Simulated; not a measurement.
## Charge state +1 of C_Si (site 1) in SiC (P6_3mc)

One charge state (+1) of a antisite in SiC (P6_3mc), run in a cell of 108 host atoms with 1 Si taken out and 1 C put in.

Program: an electronic-structure code. Level of theory: plane-wave PAW DFT, r2SCAN; relaxation and single points of a defect supercell at fixed charge in a uniform background. Results are calculated unless marked as measured.

### 1. The structure

The cell holds 108 atoms: 53 Si and 55 C. Cell: a = 9.236 Å, b = 9.236 Å, c = 15.108 Å, α = 90.0°, β = 90.0°, γ = 120.0°. It derives from SiC (space group P6_3mc). Nearest the centre at fractional (0.667, 0.667, 0.500): C101 at 0.00 Å, C71 at 1.89 Å, C107 at 1.89 Å, C59 at 1.89 Å, C104 at 1.89 Å, Si77 at 3.08 Å, Si53 at 3.08 Å, Si5 at 3.08 Å. The cell carries charge +1.

Known beforehand: the electronic dielectric constant, (7.09, 7.09, 7.35), and the static one, (10.43, 10.43, 10.95), computed on the host (DFPT, PBEsol, on the r2SCAN cell), and a cell off the functional's own equilibrium shifts the ionic part.

The cell's shortest repeat is 9.2 Å.

Spin is on, and the cell's moment is fixed at 1 μB.

### 2. Geometry, r2SCAN

Random displacements of about 0.05 Å break the site symmetry at the start, so that the relaxation can reach a distorted minimum if there is one. Forces are taken at one point at (¼, ¼, ¼). The cell holds 1 electron fewer than the neutral one, with a uniform background that keeps it neutral on the whole. The electron count is odd, so at least one spin is unpaired; this run locks the moment at 1 μB.

qp1_M1.relax/input.yaml

```yaml
crystal:
  lattice:
    - [3.07866498, 0.0, 0.0]
    - [-1.53933249, 2.66620208, 0.0]
    - [0.0, 0.0, 15.1078644]
  atoms:
    - { symbol: Si, position: [0.33333333, 0.66666667, 0.8329854] }
    - { symbol: Si, position: [0.66666667, 0.33333333, 0.3329854] }
    - { symbol: Si, position: [0.66666667, 0.33333333, 0.66650102] }
    - { symbol: Si, position: [0.33333333, 0.66666667, 0.16650102] }
    - { symbol: Si, position: [0.0, 0.0, 0.49972248] }
    - { symbol: Si, position: [0.0, 0.0, 0.99972248] }
    - { symbol: C, position: [0.0, 0.0, 0.87436694] }
    - { symbol: C, position: [0.0, 0.0, 0.37436694] }
    - { symbol: C, position: [0.33333333, 0.66666667, 0.70799668] }
    - { symbol: C, position: [0.66666667, 0.33333333, 0.20799668] }
    - { symbol: C, position: [0.66666667, 0.33333333, 0.54152848] }
    - { symbol: C, position: [0.33333333, 0.66666667, 0.04152848] }
  supercell: [3, 3, 1]
  defects: [{ substitution: { at: 100, symbol: C } }]
total_charge: 1
basis:
  ecutwfc: 500
  xc_grid: 2
hamiltonian:
  xc: r2scan
  pseudopotentials: { kind: paw, paw: { folder: soft_1 } }
kpoints:
  mp_grid: { grid: [1, 1, 1], shift: [0.25, 0.25, 0.25] }
magnetization:
  spin_polarized: true
  initial_magnetization: 1
  spin_locking: { lock_magnetization: hard }
scf:
  occupations: { method: fixed }
  max_iter: 60
output:
  forces: true
  charged_corrections:
    epsilon: [7.09, 7.09, 7.35]
    static_epsilon: [10.43, 10.43, 10.95]
relax:
  f_tol: 0.02
  max_steps: 80
  random_displacement: { amplitude: 0.05, seed: 2837 }
checkpoint:
  write: "../qp1_M1.relax.run"
  compress: false
  write_wavefunctions: true
  write_every: 100000
```

Launch:

```sh
dft run input.yaml --threads 4 --pin off --max-ram 15073MiB --backend cpu --events-out ev --progress --plain --runs-dir out
```

Numbers of over 12 decimals in the logs are rounded to 6 here.

The log of the run:

```text
[... repeated set-up lines and file paths are left out, and long positions are rounded to six places ...]
Warning: This run holds its total moment fixed (magnetization.spin_locking.lock_magnetization: hard) and mixes its density by anderson or broyden (scf.mixing.algorithm, typed or taken by auto). [...]
Engine: dft, aarch64-unknown-linux-gnu
Pseudopotentials: kind: paw
Pseudopotential: Si, paw, valence charge 4, recommended cutoff 500 eV (meta_gga), soft_1/Si.paw
Pseudopotential: C, paw, valence charge 4, recommended cutoff 500 eV (meta_gga), soft_1/C.paw
Functional definition: r2SCAN
  parameter k0 = 0.174
  parameter k1 = 0.065
  parameter a1 = 4.9479
  exchange = r2scan_x(k0 = k0, k1 = k1, a1 = a1)
  correlation = r2scan_c
Crystal: 108 atoms, lattice volume = 1116.095 Å³
Basis set: ecut = 500 eV, 28399 PW (Γ), exchange–correlation on 144×144×240 points (8 copies of the dense FFT grid, shifted against one another)
Bands: 324, of which v1, the nominal top of the filled ones, is band 216 counted from 1 (215 counted from 0)
Symmetry: 1 space group operations
k-points: 1
Non-local potential: Si, projectors of the file, l = 0: 2, l = 1: 2, l = 2: 1
Non-local potential: C, projectors of the file, l = 0: 2, l = 1: 2, l = 2: 1
PAW form: soft (Blöchl's): semilocal exchange-correlation on the pseudo side does not see the compensation charge
PAW frozen core: Si, regenerated for the run's functional (the file was generated under x = pbe(κ = 0.804, μ = 0.219515), c = pbe(β = 0.066725))
PAW frozen core: C, regenerated for the run's functional (the file was generated under x = pbe(κ = 0.804, μ = 0.219515), c = pbe(β = 0.066725))
PAW one-centre angular grid: Si, 302 points (default); XC on 160 Gauss nodes
PAW one-centre angular grid: C, 302 points (default); XC on 219 of its mesh's 2255 points in the sphere
Initial density: superposition of atomic densities (chi_scale 0.1, normalization cell)
Starting moments: Σ|m| = 1 μB on 108 of 108 sites
Initial wavefunctions: pseudopotential atomic-orbital guess
Functional: x = r2scan, c = r2scan; τ floored in thin density (d = 2e-4 eV/Å³)
SCF iter   1: F=—  HF=-47821.405860 eV  |F-HF|=—  |Δ(HF+E_count)|=         —  Δρ=7.20e-2 (↑7.20e-2 ↓7.15e-2)  dr2=2.85e2  dr2_τ=7.31e0  dr2_m=3.12e-2  M=1.000 μB ∫|m|=1.007 μB  β_m=1.20  ethr=3.10e-3  ⟨swp⟩=5.0  Hψ=2220  notcnv=0  defer=210
preconditioner: auto → Resta (q_TF=auto, 2.328 Å⁻¹)  ε∞=3.9  [insulator: Δε(μ)=0.174 eV  Ē_g=13.655 eV  n_scr=244 (ndim 8)  ℏωp=23.1 eV  f_vac=0.000  ε∞_Penn≈3.9]
spin=Collinear: Resta preconditioning applied to the charge; magnetization (m = ρ↑ − ρ↓) channel mixes plain (no charge-response kernel on spin).
SCF iter   2: F=—  HF=-47765.170972 eV  |F-HF|=—  |Δ(HF+E_count)|=    5.62e1  Δρ=4.17e-2 (↑4.17e-2 ↓4.14e-2)  dr2=9.16e1  dr2_τ=3.98e-1  dr2_m=9.38e-3  M=1.000 μB ∫|m|=1.160 μB  β_m=1.20  ethr=3.10e-3  ⟨swp⟩=3.0  Hψ=1112  notcnv=0  defer=211  κ⁻¹=1.0e0(r=1)
SCF iter   3: F=—  HF=-47748.464624 eV  |F-HF|=—  |Δ(HF+E_count)|=    1.67e1  Δρ=1.61e-2 (↑1.61e-2 ↓1.61e-2)  dr2=8.54e0  dr2_τ=3.58e-2  dr2_m=4.90e-3  M=1.000 μB ∫|m|=1.282 μB  β_m=1.20  ethr=3.10e-3  ⟨swp⟩=3.0  Hψ=1105  notcnv=0  defer=212  κ⁻¹=6.2e-2(r=2)
SCF iter   4: F=—  HF=-47749.136177 eV  |F-HF|=—  |Δ(HF+E_count)|=   6.72e-1  Δρ=1.04e-2 (↑1.04e-2 ↓1.04e-2)  dr2=2.79e0  dr2_τ=1.53e-2  dr2_m=1.17e-3  M=1.000 μB ∫|m|=1.227 μB  β_m=1.20  ethr=1.98e-3  ⟨swp⟩=3.0  Hψ=848  notcnv=0  defer=212  κ⁻¹=7.0e-3(r=3)
SCF iter   5: F=—  HF=-47749.552204 eV  |F-HF|=—  |Δ(HF+E_count)|=   4.16e-1  Δρ=3.58e-3 (↑3.56e-3 ↓3.58e-3)  dr2=4.09e-1  dr2_τ=2.36e-3  dr2_m=6.66e-4  M=1.000 μB ∫|m|=1.187 μB  β_m=1.20  ethr=6.46e-4  ⟨swp⟩=2.0  Hψ=449  notcnv=0  defer=212  κ⁻¹=9.2e-4(r=4)
SCF iter   6: F=—  HF=-47749.614053 eV  |F-HF|=—  |Δ(HF+E_count)|=   6.18e-2  Δρ=8.21e-4 (↑7.97e-4 ↓8.21e-4)  dr2=3.05e-2  dr2_τ=1.86e-4  dr2_m=1.05e-3  M=1.000 μB ∫|m|=1.190 μB  β_m=1.20  ethr=9.50e-5  ⟨swp⟩=3.0  Hψ=775  notcnv=0  defer=213  κ⁻¹=1.0e-4(r=5)
SCF iter   7: F=—  HF=-47749.618024 eV  |F-HF|=—  |Δ(HF+E_count)|=   3.97e-3  Δρ=5.74e-4 (↑5.70e-4 ↓5.74e-4)  dr2=9.66e-3  dr2_τ=8.10e-5  dr2_m=3.89e-5  M=1.000 μB ∫|m|=1.189 μB  β_m=1.20  ethr=7.08e-6  ⟨swp⟩=4.0  Hψ=882  notcnv=0  defer=213  κ⁻¹=6.0e-5(r=6)
SCF iter   8: F=—  HF=-47749.619358 eV  |F-HF|=—  |Δ(HF+E_count)|=   1.33e-3  Δρ=3.39e-4 (↑3.35e-4 ↓3.39e-4)  dr2=2.89e-3  dr2_τ=2.17e-5  dr2_m=1.72e-5  M=1.000 μB ∫|m|=1.191 μB  β_m=1.20  ethr=2.24e-6  ⟨swp⟩=3.0  Hψ=974  notcnv=0  defer=213  κ⁻¹=6.1e-6(r=7)
SCF iter   9: F=—  HF=-47749.620202 eV  |F-HF|=—  |Δ(HF+E_count)|=   8.43e-4  Δρ=1.64e-4 (↑1.62e-4 ↓1.64e-4)  dr2=6.93e-4  dr2_τ=5.52e-6  dr2_m=9.71e-6  M=1.000 μB ∫|m|=1.190 μB  β_m=1.20  ethr=6.71e-7  ⟨swp⟩=2.5  Hψ=875  notcnv=0  defer=213  κ⁻¹=2.2e-6(r=8)
SCF iter  10: F=—  HF=-47749.620528 eV  |F-HF|=—  |Δ(HF+E_count)|=   3.27e-4  Δρ=4.57e-5 (↑4.47e-5 ↓4.57e-5)  dr2=8.15e-5  dr2_τ=6.05e-7  dr2_m=8.28e-7  M=1.000 μB ∫|m|=1.190 μB  β_m=1.20  ethr=1.61e-7  ⟨swp⟩=2.0  Hψ=752  notcnv=0  defer=213  κ⁻¹=1.2e-6(r=8)
SCF iter  11: F=—  HF=-47749.620553 eV  |F-HF|=—  |Δ(HF+E_count)|=   2.43e-5  Δρ=1.90e-5 (↑1.72e-5 ↓1.90e-5)  dr2=1.67e-5  dr2_τ=1.00e-7  dr2_m=4.90e-7  M=1.000 μB ∫|m|=1.190 μB  β_m=1.20  ethr=1.89e-8  ⟨swp⟩=2.0  Hψ=767  notcnv=0  defer=213  κ⁻¹=4.2e-6(r=8)
SCF iter  12: F=-47749.620551 eV  HF=-47749.620553 eV  |F-HF|=1.40e-6  |Δ(HF+E_count)|=   1.72e-7  Δρ=1.01e-5 (↑9.83e-6 ↓1.01e-5)  dr2=3.30e-6  dr2_τ=1.89e-8  dr2_m=3.90e-8  M=1.000 μB ∫|m|=1.190 μB  ethr=2.32e-9  ⟨swp⟩=3.0  Hψ=1503  notcnv=0
SCF 1 converged in 12 iterations: F = -47749.620551 eV  dr2 = 3.30e-6
  greatest PAW one-centre occupation: 0.668 electrons in one spin orbital (limit 2), on the C atom at site 81 (counted from 0), in its partial waves of l = 0
relax step   1: F+E_penalty+E_count = -47749.62055117 eV  Δ(F+E_penalty+E_count) = +0.000e0 eV  max|allowed force component| = 2.678e0 eV/Å  Δτ_max = 0.0000 Å  (12 SCF iters, dr2 threshold 1.00e-5 eV, accepted)
[... the SCF cycles and remarks between the steps are left out from here to the last step ...]
relax step   2: F+E_penalty+E_count = -47752.80948313 eV  Δ(F+E_penalty+E_count) = -3.189e0 eV  max|allowed force component| = 1.670e0 eV/Å  Δτ_max = 0.1308 Å  (9 SCF iters, dr2 threshold 1.00e-4 eV, accepted)
relax step   3: F+E_penalty+E_count = -47753.93240165 eV  Δ(F+E_penalty+E_count) = -1.123e0 eV  max|allowed force component| = 1.819e-1 eV/Å  Δτ_max = 0.1172 Å  (7 SCF iters, dr2 threshold 1.00e-4 eV, accepted)
[...]
SCF iter   1: F=—  HF=-47753.942732 eV  |F-HF|=—  |Δ(HF+E_count)|=         —  Δρ=5.89e-5 (↑5.89e-5 ↓5.87e-5)  dr2=1.48e-4  dr2_τ=4.17e-5  dr2_m=1.32e-7  M=1.000 μB ∫|m|=1.196 μB  β_m=1.20  ethr=2.84e-7  ⟨swp⟩=4.0  Hψ=1231  notcnv=0  defer=213
SCF iter   2: F=—  HF=-47753.942743 eV  |F-HF|=—  |Δ(HF+E_count)|=   1.15e-5  Δρ=4.35e-5 (↑4.35e-5 ↓4.34e-5)  dr2=7.64e-5  dr2_τ=8.10e-8  dr2_m=8.30e-9  M=1.000 μB ∫|m|=1.196 μB  β_m=1.20  ethr=3.44e-8  ⟨swp⟩=2.0  Hψ=712  notcnv=0  defer=206  κ⁻¹=1.0e0(r=1)
SCF iter   3: F=—  HF=-47753.942271 eV  |F-HF|=—  |Δ(HF+E_count)|=   4.72e-4  Δρ=1.94e-5 (↑1.93e-5 ↓1.94e-5)  dr2=1.40e-5  dr2_τ=3.05e-8  dr2_m=4.25e-9  M=1.000 μB ∫|m|=1.196 μB  β_m=1.20  ethr=1.77e-8  ⟨swp⟩=2.0  Hψ=764  notcnv=0  defer=206  κ⁻¹=2.8e-1(r=2)
SCF iter   4: F=—  HF=-47753.942269 eV  |F-HF|=—  |Δ(HF+E_count)|=   1.85e-6  Δρ=5.85e-6 (↑5.82e-6 ↓5.85e-6)  dr2=9.74e-7  dr2_τ=4.76e-9  dr2_m=3.37e-9  M=1.000 μB ∫|m|=1.196 μB  β_m=1.20  ethr=3.24e-9  ⟨swp⟩=2.0  Hψ=842  notcnv=0  defer=206  κ⁻¹=7.3e-3(r=3)
SCF iter   5: F=—  HF=-47753.942269 eV  |F-HF|=—  |Δ(HF+E_count)|=   2.06e-7  Δρ=3.09e-6 (↑3.08e-6 ↓3.09e-6)  dr2=2.32e-7  dr2_τ=1.33e-9  dr2_m=2.07e-10  M=1.000 μB ∫|m|=1.196 μB  β_m=1.20  ethr=2.26e-10  ⟨swp⟩=2.0  Hψ=725  notcnv=0  defer=206  κ⁻¹=6.9e-4(r=4)
SCF iter   6: F=-47753.942269 eV  HF=-47753.942269 eV  |F-HF|=8.05e-9  |Δ(HF+E_count)|=   8.20e-8  Δρ=9.60e-7 (↑9.60e-7 ↓9.43e-7)  dr2=2.48e-8  dr2_τ=1.72e-10  dr2_m=2.49e-10  M=1.000 μB ∫|m|=1.196 μB  ethr=2.32e-11  ⟨swp⟩=3.5  Hψ=1557  notcnv=0
SCF 8 converged in 6 iterations: F = -47753.942269 eV  dr2 = 2.48e-8
relax step   8: F+E_penalty+E_count = -47753.94226906 eV  Δ(F+E_penalty+E_count) = -9.259e-5 eV  max|allowed force component| = 1.489e-3 eV/Å  Δτ_max = 0.0019 Å  (6 SCF iters, accepted)
NSCF: frozen V_eff on 1 k-points
the band table was solved once a step of the walk had ended and its energy, with any forces and stress, was formed, with the checks that follow a solve (3468 applications of the Hamiltonian). They found nothing against the state; [...]
iter 1 solved again at ethr=5.78e-12 eV; its pass at ethr=3.10e-3 eV (dr2=2.49e-8 eV) is discarded
SCF iter   1: F=—  HF=-47753.942269 eV  |F-HF|=—  |Δ(HF+E_count)|=         —  Δρ=9.61e-7 (↑9.61e-7 ↓9.43e-7)  dr2=2.49e-8  dr2_τ=1.73e-10  dr2_m=2.49e-10  M=1.000 μB ∫|m|=1.196 μB  β_m=1.20  ethr=5.78e-12  ⟨swp⟩=1.0  Hψ=1800  notcnv=0
SCF iter   2: F=-47753.942269 eV  HF=-47753.942269 eV  |F-HF|=6.40e-9  |Δ(HF+E_count)|=   5.53e-9  Δρ=7.00e-7 (↑7.00e-7 ↓6.96e-7)  dr2=1.24e-8  dr2_τ=7.31e-11  dr2_m=1.44e-11  M=1.000 μB ∫|m|=1.196 μB  ethr=5.77e-12  ⟨swp⟩=2.0  Hψ=1087  notcnv=0
SCF 9 converged in 2 iterations: F = -47753.942269 eV  dr2 = 1.24e-8
NSCF: frozen V_eff on 1 k-points
the band table was solved once a step of the walk had ended and its energy, with any forces and stress, was formed, with the checks that follow a solve (2084 applications of the Hamiltonian). They found nothing against the state; [...]
SCF converged after 2 iterations
Stability not checked: this state was not tested for a lower state beside it, because the mixer in use, unlike msr1, does not test its closes by its own steps (another_mixer; see scf.mixing.algorithm and scf.lower_state_search)
Magnetization: 1.0000 μB (216.0000 up, 215.0000 down)
Absolute magnetization: 1.2012 μB (∫|ρ↑−ρ↓|, with the PAW one-centre terms)
Spin contamination: 0.0006 ħ² per cell (⟨S²⟩ above its minimum at these occupations)
Per-site moments (μB) at R_I (Å): [(0.000368476, 0.776295), (0.000456042, 0.776142), (0.000570734, 0.777026), [... 105 left out ...]
Free energy (F): -47753.942269 eV
Harris-Foulkes:  -47753.942269 eV  (|F-HF|=6.40e-9)
Internal energy: -47753.942269 eV  (E = F + TS)
E sigma→0 (E₀):  -47753.942269 eV
Fermi energy:    9.042600 (↑ 9.042600, ↓ 8.945407) eV
--- Per-component energies (eV) ---
  E_band       = 1320.685687
  E_kinetic    = 7200.435404
  E_local      = -5223.145581  (includes V_loc(G=0)·N_el)
  E_nonlocal   = 2374.773308
  E_hartree    = 1760.584802
  E_xc         = -5448.240671
  E_vxc        = -6342.375269  (∫ρ·V_xc dr)
  E_paw        = -33053.342186  (= ΣΔE_a)
  E_vpaw       = -506.149488  (= ΣTr[D̂ρ^β])
  E_aug_tail   = 0.000793  (compensation charges beyond the density's cutoff)
  E_vtau       = 295.977046  (kinetic-family band-sum trace: ∫τ·v_τ [+ j·A + Jᵃ·Aᵃ] dr)
  E_ewald      = -15359.594621
  E_core_change = -5.413518  (= ΣΔE_core)
  E_smearing   = -0.000000  (= −TS)
  E_closure    = 0.000000  (closes the sum)
  E_deformation_potential = 17.965725  (in the stress; not in F)
  Σ components = -47753.942269   (vs F -47753.942269, Δ=0.00e0)
--- Forces (eV/Å), atoms counted from 1 ---
  atom   1  Si    -0.00019062    -0.00032376    -0.00021000
  atom   2  Si     0.00035834    -0.00030895    -0.00034351
  [... 2 atoms left out ...]
  atom   5  Si     0.00015051     0.00065731    -0.00041148
  [... 47 atoms left out ...]
  atom  53  Si    -0.00027248    -0.00022689    -0.00058697
  [... 5 atoms left out ...]
  atom  59  C     -0.00008659    -0.00107486    -0.00012073
  [... 5 atoms left out ...]
  atom  65  Si    -0.00048724    -0.00069932    -0.00086872
  [... 5 atoms left out ...]
  atom  71  C     -0.00127215     0.00074926    -0.00051803
  [... 5 atoms left out ...]
  atom  77  Si     0.00017341     0.00050375    -0.00065846
  [... 11 atoms left out ...]
  atom  89  Si    -0.00008720    -0.00016390    -0.00037615
  [... 11 atoms left out ...]
  atom 101  C      0.00066392    -0.00041391     0.00047379
  [... 2 atoms left out ...]
  atom 104  C     -0.00149325     0.00069841    -0.00058289
  [... 2 atoms left out ...]
  atom 107  C     -0.00008056     0.00031770     0.00015498
  [... 1 atom left out ...]
  max |Σ_I F_I| component: 5.85e-2 eV/Å
--- Charged-cell corrections in eV (Makov–Payne, q = +1.000 e, ε = [10.430, 10.430, 10.950]) ---
  F (periodic)     = -47753.942269  (uncorrected; the corrections below are reported, never added to it)
  E_corr1          = +0.166523  (monopole, q²α_M/2ε̄L, of the cell on which ε is isotropic)
  F Makov-Payne    = -47753.775746  (F + E_corr1; no measured alignment; for a localised charge, not one spread in a band: unchecked)
  no potential alignment in this run, which stands beside a crystal: run the host's input off dft write-host-input, and read the two finished runs by dft place-levels (neither reads a slab, a wire or a sheet, whose cell leaves a vacuum)
--- Band table (eV) ---
  k-point 0 ↑: bands = ["-6.6915", "-6.3454", "-6.1231", "-5.9972", [... 316 left out ...] "17.9744", "17.9978", "18.0241", "18.0599"]
  k-point 0 ↓: bands = ["-6.6747", "-6.3309", "-6.1080", "-5.9823", [... 316 left out ...] "17.9857", "18.0082", "18.0358", "18.0719"]
--- Relaxed structure (8 steps of the walk, 7 accepted, 0 SCFs on fresh bases) ---
  F+E_penalty+E_count = -47753.94226906 eV   max|allowed force component| = 1.489e-3 eV/Å
  atoms:
    - { symbol: Si, position: [0.111911, 0.220732, 0.833091] }
    - { symbol: Si, position: [0.221002, 0.111688, 0.333473] }
    [... 2 atoms left out ...]
    - { symbol: Si, position: [-0.005867, -0.002720, 0.499290] }
    [... 47 atoms left out ...]
    - { symbol: Si, position: [0.335056, 0.338124, 0.499222] }
    [... 5 atoms left out ...]
    - { symbol: C, position: [0.566548, 0.467829, 0.537204] }
    [... 5 atoms left out ...]
    - { symbol: Si, position: [0.335078, 0.664698, 0.499242] }
    [... 5 atoms left out ...]
    - { symbol: C, position: [0.565936, 0.766436, 0.537201] }
    [... 5 atoms left out ...]
    - { symbol: Si, position: [0.667578, -0.002777, 0.499278] }
    [... 11 atoms left out ...]
    - { symbol: Si, position: [0.667791, 0.338276, 0.499278] }
    [... 11 atoms left out ...]
    - { symbol: C, position: [0.665675, 0.666682, 0.500398] }
    [... 2 atoms left out ...]
    - { symbol: C, position: [0.665398, 0.667153, 0.387854] }
    [... 2 atoms left out ...]
    - { symbol: C, position: [0.864347, 0.765752, 0.537193] }
    [... 1 atom left out ...]
```

The job ended after 8.5 min (4 threads of Arm Neoverse V2, shared host; peak memory 5.2 GiB; 33 min of CPU time).

Relaxation path:

```tsv
step	energy less that of the first step (eV)	largest force component (eV/Å)
1	0.0000	2.6783
2	-3.1889	1.6704
3	-4.3119	0.1819
4	-4.3206	0.0640
5	-4.3212	0.0746
6	-4.3211	0.0223
7	-4.3216	0.0245
8	-4.3217	0.0015
```

Relaxation step 6 was tried and not accepted.

The atoms that moved most (Å, from the sites as typed, ahead of the random displacement, the mean shift of all atoms taken out):

```tsv
atom	dx	dy	dz	length
C107	-0.172	-0.091	-0.067	0.206
C59	-0.007	0.192	-0.067	0.204
C104	-0.014	0.009	0.202	0.202
C71	0.148	-0.086	-0.067	0.184
Si50	-0.013	0.025	0.055	0.062
Si98	-0.028	-0.001	0.056	0.062
Si62	0.002	-0.001	0.055	0.055
Si63	0.031	-0.018	-0.034	0.049
```

The largest force component ends at 0.0015 eV/Å, within the tolerance of 0.02 eV/Å. The energy fell by 4.32 eV, counted from the randomly displaced start.

Neighbours of C101 at the end:

```tsv
atom	distance (Å)
C107	1.684
C59	1.685
C71	1.690
C104	1.700
Si63	3.022
Si51	3.032
Si99	3.033
Si50	3.033
Si98	3.034
Si62	3.037
Si29	3.043
Si89	3.043
Si5	3.044
Si77	3.044
Si53	3.044
Si65	3.044
```

Among the atoms that came to bonding distance: C59–C101 1.68 Å (from 1.89); C71–C101 1.69 Å (from 1.89); C104–C101 1.70 Å (from 1.89).

(Part 1 of 2 ends here.)

[Logs are printed without paths, hosts, clocks, repeated set-up lines and the standing remarks that a program may print on its own settings, such as how far it seeks lower states.]

[Hosts, paths, dates, database ids (printed as entryN), source tags and the programs' standing remarks are cut or masked in the printed files.]

[A defect's name tells the site on which it was built; relaxed atoms can leave that site.]

[For some hosts the program warned that the k-mesh of the response run may be too coarse for force constants and the static dielectric constant; such warnings are not shown here.]
